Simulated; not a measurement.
# Optical response of a layer of CdHSCl (model structure)

Wanted: the polarisability per area and the absorbance of a CdHSCl (model structure) sheet. The structure is a model built here, which may or may not match a known phase. The cell given below was relaxed beforehand with the program.

Main program and level: unnamed code; DFT, PBE, plane-wave PAW, default files, scalar-relativistic, independent-particle optical response without local fields.

## Step 1: Set-up

The cell holds 4 atoms: 1 Cd, 1 Cl, 1 S and 1 H. Its edges and angles: a = 4.091 Å, b = 4.091 Å, c = 31.394 Å, α = 90.0°, β = 90.0°, γ = 60.0°. All O replaced by S in a single layer of CdHClO. Vacuum lies along c.

## Step 2: Ground state and bands

The self-consistent density comes first; it also tells whether there is a gap, which decides the occupations and the need for a Drude term.

This step: DFT, PBE, plane-wave PAW, default files, scalar-relativistic, ground state.

Contents of input.yaml:

```yaml
crystal:
  lattice:
    - [4.0905983873, 0.0, 0.0]
    - [2.0452991936, 3.5425621201, 0.0]
    - [0.0, 0.0, 31.3942088493]
  atoms:
    - { symbol: Cd, position: [0.0, 0.0, 0.2969849779] }
    - { symbol: Cl, position: [0.3333333333, 0.3333333333, 0.2521567486] }
    - { symbol: S, position: [0.6666666667, 0.6666666667, 0.3365118292] }
    - { symbol: H, position: [0.6666666667, 0.6666666667, 0.3795990487] }
  periodic: [true, true, false]
kpoints:
  mp_grid: { grid: [8, 8, 1] }
  band_path:
    path:
      - [0.0, 0.0, 0.0]
      - [0.0, -0.5, 0.0]
      - [0.33333333, -0.33333333, 0.0]
      - [0.0, 0.0, 0.0]
    npoints: 20
scf:
  occupations: { method: fermi_dirac, width: 0.05 }
  n_extra_bands: 8
hamiltonian:
  xc: pbe
  pseudopotentials: { kind: paw }
output:
  forces: true
  stress: true
  populations: true
  write_bands: true
```

Started as:

```sh
$ dft run input.yaml --threads 4 --pin off --max-ram 8192MiB --backend cpu --events-out ev --progress --plain --runs-dir out
```

Then come: spectrum; static response with local fields. Settings of the main run: response mesh 15×15×1, line width 0.05 eV, cutoff 420 eV, fixed occupations, geometry relaxed.

What does the calculation give for the gap on the path and least direct gap on the path?

Light drives vertical transitions, so the absorption sets in only above the least direct gap, 2.80 eV, apart from the broadening. At this level (PBE, independent particles) the CdHSCl sheet has a static in-plane polarisability of 1.62 Å (1.50 Å with local fields) and absorbs 0.0 % of green light at normal incidence. The gap on the path is direct, 2.80 eV.

| Property | Result |
| --- | --- |
| gap on the path | 2.80 eV |
| least direct gap on the path | 2.80 eV |
| static polarisability along x | 1.62 Å |
| onset (0.5 % absorbance, or the direct gap if higher) | 2.81 eV |
| strongest absorbance peak | 5.71 eV |
| peak absorbance | 16.8 % |
| static polarisability along x (static response with local fields) | 1.50 Å |

In the base run the highest peak of the absorbance is 16.8 % of normally incident light, at 5.71 eV (E ∥ x, up to 15 eV). With local fields and the functional's kernel the static response is 1.50 against 1.62 for independent particles (-8 %). In the base spectrum excitons and phonon-assisted transitions are missing, and so are local fields; PBE gaps are as a rule too small, which pulls the onset down and the polarisability up. In the base run ε includes the program's bounded estimate of what the bands above those summed add. In the base run the cell is 31.4 Å high, and the in-plane polarisability is (ε − 1) times that height over 4π; a run in another cell uses its own height.

What the underlying runs cost (PBE, CdHSCl, 4 atoms, k-mesh 8×8×1, cutoff 420 eV), all on 4 threads of Arm Neoverse V2, shared host:

| run | dense mesh | wall time |
| --- | --- | --- |
| SCF and bands | – | 12 s |
| SCF and optical response | 15×15×1 | 96 s |
| dielectric response | – | 51 s |

[Logs are printed without paths, hosts, clocks, repeated set-up lines and the standing remarks that a program may print on its own settings, such as how far it seeks lower states.]

[Hosts, paths, dates, database ids (printed as entryN), source tags and the programs' standing remarks are cut or masked in the printed files.]
